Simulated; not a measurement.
## Te_N (+1) in a 72-atom cell of AlN (P6_3mc)

Aim: the structure, spin and electronic states of Te_N in AlN (P6_3mc) with charge +1. The model is a cell of 72 host atoms with 1 N taken out and 1 Te put in.

Main program and level: unnamed code; plane-wave PAW DFT, r2SCAN; relaxation and single points of a defect supercell at fixed charge in a uniform background.

## Step 1: Starting point

The cell holds 72 atoms: 36 Al, 35 N and 1 Te. Its edges and angles: a = 9.320 Å, b = 9.320 Å, c = 9.956 Å, α = 90.0°, β = 90.0°, γ = 120.0°. It derives from AlN (space group P6_3mc). Nearest the centre at fractional (0.556, 0.444, 0.440): Te35 at 0.00 Å, Al26 at 1.89 Å, Al58 at 1.89 Å, Al34 at 1.89 Å, Al33 at 1.90 Å, N28 at 3.07 Å, N32 at 3.07 Å, N60 at 3.07 Å. The cell carries charge +1.

As a file:

```xyz
72
Lattice="9.3196 0.0000 0.0000 -4.6598 8.0710 0.0000 0.0000 0.0000 9.9565" Properties=species:S:1:pos:R:3 pbc="T T T"
Al    1.5533    0.8968    2.4852
Al    0.0000    1.7936    4.9743
N     1.5533    0.8968    4.3848
N     0.0000    1.7936    1.8957
Al    1.5533    0.8968    7.4634
Al    0.0000    1.7936    9.9525
N     1.5533    0.8968    9.3631
N     0.0000    1.7936    6.8739
Al    0.0000    3.5871    2.4852
Al   -1.5533    4.4839    4.9743
N     0.0000    3.5871    4.3848
N    -1.5533    4.4839    1.8957
Al    0.0000    3.5871    7.4634
Al   -1.5533    4.4839    9.9525
N     0.0000    3.5871    9.3631
N    -1.5533    4.4839    6.8739
Al   -1.5533    6.2774    2.4852
Al   -3.1065    7.1742    4.9743
N    -1.5533    6.2774    4.3848
N    -3.1065    7.1742    1.8957
Al   -1.5533    6.2774    7.4634
Al   -3.1065    7.1742    9.9525
N    -1.5533    6.2774    9.3631
N    -3.1065    7.1742    6.8739
Al    4.6598    0.8968    2.4852
Al    3.1065    1.7936    4.9743
N     4.6598    0.8968    4.3848
N     3.1065    1.7936    1.8957
Al    4.6598    0.8968    7.4634
Al    3.1065    1.7936    9.9525
N     4.6598    0.8968    9.3631
N     3.1065    1.7936    6.8739
Al    3.1065    3.5871    2.4852
Al    1.5533    4.4839    4.9743
Te    3.1065    3.5871    4.3848
N     1.5533    4.4839    1.8957
Al    3.1065    3.5871    7.4634
Al    1.5533    4.4839    9.9525
N     3.1065    3.5871    9.3631
N     1.5533    4.4839    6.8739
Al    1.5533    6.2774    2.4852
Al    0.0000    7.1742    4.9743
N     1.5533    6.2774    4.3848
N     0.0000    7.1742    1.8957
Al    1.5533    6.2774    7.4634
Al    0.0000    7.1742    9.9525
N     1.5533    6.2774    9.3631
N     0.0000    7.1742    6.8739
Al    7.7663    0.8968    2.4852
Al    6.2130    1.7936    4.9743
N     7.7663    0.8968    4.3848
N     6.2130    1.7936    1.8957
Al    7.7663    0.8968    7.4634
Al    6.2130    1.7936    9.9525
N     7.7663    0.8968    9.3631
N     6.2130    1.7936    6.8739
Al    6.2130    3.5871    2.4852
Al    4.6598    4.4839    4.9743
N     6.2130    3.5871    4.3848
N     4.6598    4.4839    1.8957
Al    6.2130    3.5871    7.4634
Al    4.6598    4.4839    9.9525
N     6.2130    3.5871    9.3631
N     4.6598    4.4839    6.8739
Al    4.6598    6.2774    2.4852
Al    3.1065    7.1742    4.9743
N     4.6598    6.2774    4.3848
N     3.1065    7.1742    1.8957
Al    4.6598    6.2774    7.4634
Al    3.1065    7.1742    9.9525
N     4.6598    6.2774    9.3631
N     3.1065    7.1742    6.8739
```

Screening for the image-charge correction: ε∞ = (4.49, 4.49, 4.72), ε0 = (8.15, 8.15, 9.65), computed on the host (DFPT, PBEsol, on the r2SCAN cell), and a cell off the functional's own equilibrium shifts the ionic part.

The cell's shortest repeat is 9.3 Å.

## Step 2: Relaxing the atoms, r2SCAN

Each atom starts 0.05 Å or so off its site in a random direction: a symmetric start keeps its symmetry, and would miss off-centre moves and Jahn–Teller distortions. Forces are taken at one point at (¼, ¼, ¼). The cell holds 1 electron fewer than the neutral one, with a uniform background that keeps it neutral on the whole.

qp1.relax/input.yaml

```yaml
crystal:
  lattice:
    - [9.31956554, 9.0e-08, 0.0]
    - [-4.65978284, 8.07098046, 0.0]
    - [0.0, 0.0, 9.95647772]
  atoms:
    - { symbol: Al, position: [0.22222222, 0.11111111, 0.24960167] }
    - { symbol: Al, position: [0.11111111, 0.22222222, 0.49960167] }
    - { symbol: "N", position: [0.22222222, 0.11111111, 0.44039833] }
    - { symbol: "N", position: [0.11111111, 0.22222222, 0.19039833] }
    - { symbol: Al, position: [0.22222222, 0.11111111, 0.74960167] }
    - { symbol: Al, position: [0.11111111, 0.22222222, 0.99960167] }
    - { symbol: "N", position: [0.22222222, 0.11111111, 0.94039833] }
    - { symbol: "N", position: [0.11111111, 0.22222222, 0.69039833] }
    - { symbol: Al, position: [0.22222222, 0.44444444, 0.24960167] }
    - { symbol: Al, position: [0.11111111, 0.55555556, 0.49960167] }
    - { symbol: "N", position: [0.22222222, 0.44444444, 0.44039833] }
    - { symbol: "N", position: [0.11111111, 0.55555556, 0.19039833] }
    - { symbol: Al, position: [0.22222222, 0.44444444, 0.74960167] }
    - { symbol: Al, position: [0.11111111, 0.55555556, 0.99960167] }
    - { symbol: "N", position: [0.22222222, 0.44444444, 0.94039833] }
    - { symbol: "N", position: [0.11111111, 0.55555556, 0.69039833] }
    - { symbol: Al, position: [0.22222222, 0.77777778, 0.24960167] }
    - { symbol: Al, position: [0.11111111, 0.88888889, 0.49960167] }
    - { symbol: "N", position: [0.22222222, 0.77777778, 0.44039833] }
    - { symbol: "N", position: [0.11111111, 0.88888889, 0.19039833] }
    - { symbol: Al, position: [0.22222222, 0.77777778, 0.74960167] }
    - { symbol: Al, position: [0.11111111, 0.88888889, 0.99960167] }
    - { symbol: "N", position: [0.22222222, 0.77777778, 0.94039833] }
    - { symbol: "N", position: [0.11111111, 0.88888889, 0.69039833] }
    - { symbol: Al, position: [0.55555556, 0.11111111, 0.24960167] }
    - { symbol: Al, position: [0.44444444, 0.22222222, 0.49960167] }
    - { symbol: "N", position: [0.55555556, 0.11111111, 0.44039833] }
    - { symbol: "N", position: [0.44444444, 0.22222222, 0.19039833] }
    - { symbol: Al, position: [0.55555556, 0.11111111, 0.74960167] }
    - { symbol: Al, position: [0.44444444, 0.22222222, 0.99960167] }
    - { symbol: "N", position: [0.55555556, 0.11111111, 0.94039833] }
    - { symbol: "N", position: [0.44444444, 0.22222222, 0.69039833] }
    - { symbol: Al, position: [0.55555556, 0.44444444, 0.24960167] }
    - { symbol: Al, position: [0.44444444, 0.55555556, 0.49960167] }
    - { symbol: Te, position: [0.55555556, 0.44444444, 0.44039833] }
    - { symbol: "N", position: [0.44444444, 0.55555556, 0.19039833] }
    - { symbol: Al, position: [0.55555556, 0.44444444, 0.74960167] }
    - { symbol: Al, position: [0.44444444, 0.55555556, 0.99960167] }
    - { symbol: "N", position: [0.55555556, 0.44444444, 0.94039833] }
    - { symbol: "N", position: [0.44444444, 0.55555556, 0.69039833] }
    - { symbol: Al, position: [0.55555556, 0.77777778, 0.24960167] }
    - { symbol: Al, position: [0.44444444, 0.88888889, 0.49960167] }
    - { symbol: "N", position: [0.55555556, 0.77777778, 0.44039833] }
    - { symbol: "N", position: [0.44444444, 0.88888889, 0.19039833] }
    - { symbol: Al, position: [0.55555556, 0.77777778, 0.74960167] }
    - { symbol: Al, position: [0.44444444, 0.88888889, 0.99960167] }
    - { symbol: "N", position: [0.55555556, 0.77777778, 0.94039833] }
    - { symbol: "N", position: [0.44444444, 0.88888889, 0.69039833] }
    - { symbol: Al, position: [0.88888889, 0.11111111, 0.24960167] }
    - { symbol: Al, position: [0.77777778, 0.22222222, 0.49960167] }
    - { symbol: "N", position: [0.88888889, 0.11111111, 0.44039833] }
    - { symbol: "N", position: [0.77777778, 0.22222222, 0.19039833] }
    - { symbol: Al, position: [0.88888889, 0.11111111, 0.74960167] }
    - { symbol: Al, position: [0.77777778, 0.22222222, 0.99960167] }
    - { symbol: "N", position: [0.88888889, 0.11111111, 0.94039833] }
    - { symbol: "N", position: [0.77777778, 0.22222222, 0.69039833] }
    - { symbol: Al, position: [0.88888889, 0.44444444, 0.24960167] }
    - { symbol: Al, position: [0.77777778, 0.55555556, 0.49960167] }
    - { symbol: "N", position: [0.88888889, 0.44444444, 0.44039833] }
    - { symbol: "N", position: [0.77777778, 0.55555556, 0.19039833] }
    - { symbol: Al, position: [0.88888889, 0.44444444, 0.74960167] }
    - { symbol: Al, position: [0.77777778, 0.55555556, 0.99960167] }
    - { symbol: "N", position: [0.88888889, 0.44444444, 0.94039833] }
    - { symbol: "N", position: [0.77777778, 0.55555556, 0.69039833] }
    - { symbol: Al, position: [0.88888889, 0.77777778, 0.24960167] }
    - { symbol: Al, position: [0.77777778, 0.88888889, 0.49960167] }
    - { symbol: "N", position: [0.88888889, 0.77777778, 0.44039833] }
    - { symbol: "N", position: [0.77777778, 0.88888889, 0.19039833] }
    - { symbol: Al, position: [0.88888889, 0.77777778, 0.74960167] }
    - { symbol: Al, position: [0.77777778, 0.88888889, 0.99960167] }
    - { symbol: "N", position: [0.88888889, 0.77777778, 0.94039833] }
    - { symbol: "N", position: [0.77777778, 0.88888889, 0.69039833] }
  host:
    repeats: [3, 3, 2]
    atoms:
      - { symbol: Al, position: [0.66666667, 0.33333333, 0.49920333] }
      - { symbol: Al, position: [0.33333333, 0.66666667, 0.99920333] }
      - { symbol: "N", position: [0.66666667, 0.33333333, 0.88079667] }
      - { symbol: "N", position: [0.33333333, 0.66666667, 0.38079667] }
total_charge: 1
basis:
  ecutwfc: 500
  xc_grid: 2
hamiltonian:
  xc: r2scan
  pseudopotentials: { kind: paw, paw: { folder: soft_1 } }
kpoints:
  mp_grid: { grid: [1, 1, 1], shift: [0.25, 0.25, 0.25] }
scf:
  occupations: { method: fixed }
  max_iter: 60
output:
  forces: true
  charged_corrections:
    epsilon: [4.49, 4.49, 4.72]
    static_epsilon: [8.15, 8.15, 9.65]
    defect_position: [0.555556, 0.444444, 0.440398]
relax:
  f_tol: 0.02
  max_steps: 80
  random_displacement: { amplitude: 0.05, seed: 6956 }
checkpoint:
  write: "../qp1.relax.run"
  compress: false
  write_wavefunctions: true
  write_every: 100000
```

Run with:

```
$ dft run input.yaml --threads 4 --pin off --max-ram 7536MiB --backend cpu --events-out ev --progress --plain --runs-dir out
```

Numbers of over 12 decimals in the logs are rounded to 6 here.

Log:

```text
[... repeated set-up lines and file paths are left out, and long positions are rounded to six places ...]
Engine: dft, aarch64-unknown-linux-gnu
Pseudopotentials: kind: paw
Pseudopotential: Al, paw, valence charge 3, recommended cutoff 500 eV (meta_gga), soft_1/Al.paw
Pseudopotential: N, paw, valence charge 5, recommended cutoff 500 eV (meta_gga), soft_1/N.paw
Pseudopotential: Te, paw, valence charge 16, recommended cutoff 500 eV (meta_gga), soft_1/Te.paw
Functional definition: r2SCAN
  parameter k0 = 0.174
  parameter k1 = 0.065
  parameter a1 = 4.9479
  exchange = r2scan_x(k0 = k0, k1 = k1, a1 = a1)
  correlation = r2scan_c
Crystal: 72 atoms, lattice volume = 748.907 Å³
Basis set: ecut = 500 eV, 18913 PW (Γ), exchange–correlation on 144×144×150 points (8 copies of the dense FFT grid, shifted against one another)
Bands: 221, of which v1, the nominal top of the filled ones, is band 149 counted from 1 (148 counted from 0)
Symmetry: 1 space group operations
k-points: 1
Non-local potential: Al, projectors of the file, l = 0: 2, l = 1: 2, l = 2: 1
Non-local potential: N, projectors of the file, l = 0: 2, l = 1: 2, l = 2: 1
Non-local potential: Te, projectors of the file, l = 0: 2, l = 1: 2, l = 2: 2, l = 3: 1
PAW form: soft (Blöchl's): semilocal exchange-correlation on the pseudo side does not see the compensation charge
PAW frozen core: Al, regenerated for the run's functional (the file was generated under x = pbe(κ = 0.804, μ = 0.219515), c = pbe(β = 0.066725))
PAW frozen core: N, regenerated for the run's functional (the file was generated under x = pbe(κ = 0.804, μ = 0.219515), c = pbe(β = 0.066725))
PAW frozen core: Te, regenerated for the run's functional (the file was generated under x = pbe(κ = 0.804, μ = 0.219515), c = pbe(β = 0.066725))
PAW one-centre angular grid: Al, 302 points (default); XC on 160 Gauss nodes
PAW one-centre angular grid: N, 302 points (default); XC on 160 Gauss nodes
PAW one-centre angular grid: Te, 590 points (default); XC on 160 Gauss nodes
Initial density: superposition of atomic densities (chi_scale 0.1, normalization cell, long waves kept (reshape's long-wave potential 0.47 eV rms))
Initial wavefunctions: pseudopotential atomic-orbital guess
Functional: x = r2scan, c = r2scan; τ floored in thin density (d = 2e-4 eV/Å³)
SCF iter   1: F=—  HF=-40054.383690 eV  |F-HF|=—  |Δ(HF+E_count)|=         —  Δρ=1.35e-1  dr2=1.67e2  dr2_τ=1.90e1  ethr=3.10e-3  ⟨swp⟩=6.0  Hψ=760  notcnv=0  defer=70
preconditioner: auto → Resta (q_TF=auto, 2.340 Å⁻¹)  ε∞=3.3  [insulator: Δε(μ)=5.011 eV  Ē_g=15.204 eV  n_scr=162 (ndim 8)  ℏωp=23.0 eV  f_vac=0.000  ε∞_Penn≈3.3]
SCF iter   2: F=—  HF=-40013.562993 eV  |F-HF|=—  |Δ(HF+E_count)|=    4.08e1  Δρ=4.73e-2  dr2=1.29e1  dr2_τ=3.71e0  ethr=3.10e-3  ⟨swp⟩=4.0  Hψ=388  notcnv=0  defer=70
SCF iter   3: F=—  HF=-40016.886880 eV  |F-HF|=—  |Δ(HF+E_count)|=    3.32e0  Δρ=2.39e-2  dr2=2.98e0  dr2_τ=1.57e-1  ethr=3.10e-3  ⟨swp⟩=4.0  Hψ=379  notcnv=0  defer=70
SCF iter   4: F=—  HF=-40017.139112 eV  |F-HF|=—  |Δ(HF+E_count)|=   2.52e-1  Δρ=2.61e-3  dr2=3.77e-2  dr2_τ=5.66e-3  ethr=9.99e-4  ⟨swp⟩=4.0  Hψ=301  notcnv=0  defer=70
SCF iter   5: F=—  HF=-40017.142482 eV  |F-HF|=—  |Δ(HF+E_count)|=   3.37e-3  Δρ=1.02e-3  dr2=7.09e-3  dr2_τ=1.19e-3  ethr=1.26e-5  ⟨swp⟩=4.0  Hψ=383  notcnv=0  defer=70
SCF iter   6: F=—  HF=-40017.141225 eV  |F-HF|=—  |Δ(HF+E_count)|=   1.26e-3  Δρ=2.91e-4  dr2=5.70e-4  dr2_τ=7.06e-5  ethr=2.38e-6  ⟨swp⟩=3.0  Hψ=297  notcnv=0  defer=70
SCF iter   7: F=—  HF=-40017.141334 eV  |F-HF|=—  |Δ(HF+E_count)|=   1.08e-4  Δρ=6.18e-5  dr2=2.70e-5  dr2_τ=1.92e-6  ethr=1.91e-7  ⟨swp⟩=2.0  Hψ=304  notcnv=0  defer=70
SCF iter   8: F=-40017.141337 eV  HF=-40017.141337 eV  |F-HF|=5.62e-7  |Δ(HF+E_count)|=   3.71e-6  Δρ=1.78e-5  dr2=1.93e-6  dr2_τ=2.84e-7  ethr=3.36e-9  ⟨swp⟩=4.0  Hψ=667  notcnv=0
SCF 1 converged in 8 iterations: F = -40017.141337 eV  dr2 = 1.93e-6
  greatest PAW one-centre occupation: 1.000 electrons in one spin orbital (limit 2), on the Te atom at site 34 (counted from 0), in its partial waves of l = 2
relax step   1: F+E_penalty+E_count = -40017.14133675 eV  Δ(F+E_penalty+E_count) = +0.000e0 eV  max|allowed force component| = 2.529e1 eV/Å  Δτ_max = 0.0000 Å  (8 SCF iters, dr2 threshold 1.00e-5 eV, accepted)
[... the SCF cycles and remarks between the steps are left out from here to the last step ...]
relax step   2: F+E_penalty+E_count = -40030.07997027 eV  Δ(F+E_penalty+E_count) = -1.294e1 eV  max|allowed force component| = 1.147e1 eV/Å  Δτ_max = 0.1949 Å  (5 SCF iters, dr2 threshold 1.00e-4 eV, accepted)
relax step   3: F+E_penalty+E_count = -40036.62303814 eV  Δ(F+E_penalty+E_count) = -6.543e0 eV  max|allowed force component| = 3.831e0 eV/Å  Δτ_max = 0.1948 Å  (6 SCF iters, dr2 threshold 1.00e-4 eV, accepted)
relax step   4: F+E_penalty+E_count = -40038.14807404 eV  Δ(F+E_penalty+E_count) = -1.525e0 eV  max|allowed force component| = 1.650e0 eV/Å  Δτ_max = 0.1788 Å  (6 SCF iters, dr2 threshold 1.00e-4 eV, accepted)
relax step   5: F+E_penalty+E_count = -40038.36788282 eV  Δ(F+E_penalty+E_count) = -2.198e-1 eV  max|allowed force component| = 3.551e-1 eV/Å  Δτ_max = 0.1997 Å  (5 SCF iters, dr2 threshold 1.00e-4 eV, accepted)
relax step   6: F+E_penalty+E_count = -40038.21401660 eV  Δ(F+E_penalty+E_count) = +1.539e-1 eV  max|allowed force component| = 1.661e0 eV/Å  Δτ_max = 0.1851 Å  (6 SCF iters, dr2 threshold 7.88e-6 eV, rejected (line search))
relax step   7: F+E_penalty+E_count = -40038.38493264 eV  Δ(F+E_penalty+E_count) = -1.705e-2 eV  max|allowed force component| = 7.666e-2 eV/Å  Δτ_max = 0.0255 Å  (7 SCF iters, accepted)
relax step   8: F+E_penalty+E_count = -40038.38566518 eV  Δ(F+E_penalty+E_count) = -7.325e-4 eV  max|allowed force component| = 2.449e-2 eV/Å  Δτ_max = 0.0051 Å  (5 SCF iters, accepted)
SCF iter   1: F=—  HF=-40038.386247 eV  |F-HF|=—  |Δ(HF+E_count)|=         —  Δρ=7.51e-5  dr2=5.31e-5  dr2_τ=9.16e-5  ethr=1.75e-7  ⟨swp⟩=4.0  Hψ=429  notcnv=0  defer=70
SCF iter   2: F=—  HF=-40038.385753 eV  |F-HF|=—  |Δ(HF+E_count)|=   4.94e-4  Δρ=3.37e-5  dr2=1.04e-5  dr2_τ=2.21e-7  ethr=1.78e-8  ⟨swp⟩=2.0  Hψ=378  notcnv=0  defer=65
SCF iter   3: F=—  HF=-40038.385751 eV  |F-HF|=—  |Δ(HF+E_count)|=   2.03e-6  Δρ=8.30e-6  dr2=4.67e-7  dr2_τ=4.75e-8  ethr=3.48e-9  ⟨swp⟩=2.0  Hψ=306  notcnv=0  defer=65
SCF iter   4: F=-40038.385751 eV  HF=-40038.385751 eV  |F-HF|=3.33e-8  |Δ(HF+E_count)|=   7.05e-8  Δρ=3.25e-6  dr2=7.59e-8  dr2_τ=1.25e-8  ethr=3.36e-11  ⟨swp⟩=4.0  Hψ=667  notcnv=0
SCF 9 converged in 4 iterations: F = -40038.385751 eV  dr2 = 7.59e-8
relax step   9: F+E_penalty+E_count = -40038.38575099 eV  Δ(F+E_penalty+E_count) = -8.581e-5 eV  max|allowed force component| = 3.613e-3 eV/Å  Δτ_max = 0.0014 Å  (4 SCF iters, accepted)
NSCF: frozen V_eff on 1 k-points
the band table was solved once a step of the walk had ended and its energy, with any forces and stress, was formed, with the checks that follow a solve (1178 applications of the Hamiltonian). They found nothing against the state; [...]
iter 1 solved again at ethr=2.55e-11 eV; its pass at ethr=3.10e-3 eV (dr2=7.60e-8 eV) is discarded
SCF iter   1: F=—  HF=-40038.385751 eV  |F-HF|=—  |Δ(HF+E_count)|=         —  Δρ=3.25e-6  dr2=7.59e-8  dr2_τ=1.25e-8  ethr=2.55e-11  ⟨swp⟩=1.0  Hψ=617  notcnv=0
SCF iter   2: F=-40038.385751 eV  HF=-40038.385751 eV  |F-HF|=2.17e-9  |Δ(HF+E_count)|=   6.04e-9  Δρ=1.43e-6  dr2=1.42e-8  dr2_τ=1.64e-9  ethr=2.55e-11  ⟨swp⟩=3.0  Hψ=523  notcnv=0
SCF 10 converged in 2 iterations: F = -40038.385751 eV  dr2 = 1.42e-8
NSCF: frozen V_eff on 1 k-points
the band table was solved once a step of the walk had ended and its energy, with any forces and stress, was formed, with the checks that follow a solve (815 applications of the Hamiltonian). They found nothing against the state; [...]
SCF converged after 2 iterations
Free energy (F): -40038.385751 eV
Harris-Foulkes:  -40038.385751 eV  (|F-HF|=2.17e-9)
Internal energy: -40038.385751 eV  (E = F + TS)
E sigma→0 (E₀):  -40038.385751 eV
Fermi energy:    7.851702 eV
--- Per-component energies (eV) ---
  E_band       = 249.137877
  E_kinetic    = 5742.091864
  E_local      = -9070.742691  (includes V_loc(G=0)·N_el)
  E_nonlocal   = 1611.192597
  E_hartree    = 3648.214100
  E_xc         = -3522.902362
  E_vxc        = -4271.160512  (∫ρ·V_xc dr)
  E_paw        = -26353.463372  (= ΣΔE_a)
  E_vpaw       = -1286.302128  (= ΣTr[D̂ρ^β])
  E_aug_tail   = 0.000309  (compensation charges beyond the density's cutoff)
  E_vtau       = 227.630268  (kinetic-family band-sum trace: ∫τ·v_τ [+ j·A + Jᵃ·Aᵃ] dr)
  E_ewald      = -12089.862410
  E_core_change = -2.913786  (= ΣΔE_core)
  E_smearing   = -0.000000  (= −TS)
  E_closure    = 0.000000  (closes the sum)
  E_deformation_potential = 17.705501  (in the stress; not in F)
  Σ components = -40038.385751   (vs F -40038.385751, Δ=0.00e0)
--- Forces (eV/Å), atoms counted from 1 ---
  atom   1  Al    -0.00071849    -0.00092720     0.00105639
  atom   2  Al    -0.00035594    -0.00063421     0.00030889
  [... 23 atoms left out ...]
  atom  26  Al     0.00026868     0.00256592    -0.00160220
  [... 1 atom left out ...]
  atom  28  N      0.00006778     0.00060873    -0.00150271
  [... 3 atoms left out ...]
  atom  32  N      0.00018564     0.00114184     0.00102886
  atom  33  Al     0.00026010    -0.00123815    -0.00273499
  atom  34  Al     0.00189086    -0.00107648    -0.00189705
  atom  35  Te    -0.00009640    -0.00143185     0.00362869
  [... 4 atoms left out ...]
  atom  40  N      0.00064251    -0.00038949     0.00167241
  [... 17 atoms left out ...]
  atom  58  Al    -0.00110333    -0.00026355    -0.00109131
  [... 1 atom left out ...]
  atom  60  N      0.00026132     0.00054342    -0.00259763
  [... 3 atoms left out ...]
  atom  64  N     -0.00057528    -0.00125997     0.00157899
  [... 8 atoms left out ...]
  max |Σ_I F_I| component: 4.21e-3 eV/Å
--- Charged-cell corrections in eV (Makov–Payne, q = +1.000 e, ε = [8.150, 8.150, 9.650]) ---
  F (periodic)     = -40038.385751  (uncorrected; the corrections below are reported, never added to it)
  E_corr1          = +0.262777  (monopole, q²α_M/2ε̄L, of the cell on which ε is isotropic)
  F Makov-Payne    = -40038.122974  (F + E_corr1; no measured alignment; for a localised charge, not one spread in a band: unchecked)
  no potential alignment in this run, which stands beside a crystal: run the host's input off dft write-host-input, and read the two finished runs by dft place-levels (neither reads a slab, a wire or a sheet, whose cell leaves a vacuum)
--- Band table (eV) ---
  k-point 0: bands = ["-27.7384", "-27.7363", "-27.7249", "-27.6926", [... 213 left out ...] "18.2331", "18.2747", "18.3456", "18.4635"]
--- Relaxed structure (9 steps of the walk, 8 accepted, 0 SCFs on fresh bases) ---
  F+E_penalty+E_count = -40038.38575099 eV   max|allowed force component| = 3.613e-3 eV/Å
  atoms:
    - { symbol: Al, position: [0.223685, 0.111065, 0.248879] }
    - { symbol: Al, position: [0.110576, 0.221919, 0.500115] }
    [... 23 atoms left out ...]
    - { symbol: Al, position: [0.420902, 0.175385, 0.519409] }
    [... 1 atom left out ...]
    - { symbol: N, position: [0.439875, 0.212443, 0.176832] }
    [... 3 atoms left out ...]
    - { symbol: N, position: [0.441510, 0.215809, 0.703395] }
    - { symbol: Al, position: [0.555700, 0.444349, 0.176407] }
    - { symbol: Al, position: [0.421240, 0.578776, 0.519444] }
    - { symbol: Te, position: [0.555608, 0.444382, 0.423707] }
    [... 4 atoms left out ...]
    - { symbol: N, position: [0.441652, 0.558317, 0.703325] }
    [... 17 atoms left out ...]
    - { symbol: Al, position: [0.824613, 0.579106, 0.519387] }
    [... 1 atom left out ...]
    - { symbol: N, position: [0.787575, 0.560109, 0.176828] }
    [... 3 atoms left out ...]
    - { symbol: N, position: [0.784224, 0.558552, 0.703380] }
    [... 8 atoms left out ...]
```

The job ended after 2 min (4 threads of Arm Neoverse V1, shared host; peak memory 1.7 GiB; 7.6 min of CPU time).

(Part 1 of 2 ends here.)

[Logs are printed without paths, hosts, clocks, repeated set-up lines and the standing remarks that a program may print on its own settings, such as how far it seeks lower states.]

[Hosts, paths, dates, database ids (printed as entryN), source tags and the programs' standing remarks are cut or masked in the printed files.]

[A defect's name tells the site on which it was built; relaxed atoms can leave that site.]

[For some hosts the program warned that the k-mesh of the response run may be too coarse for force constants and the static dielectric constant; such warnings are not shown here.]
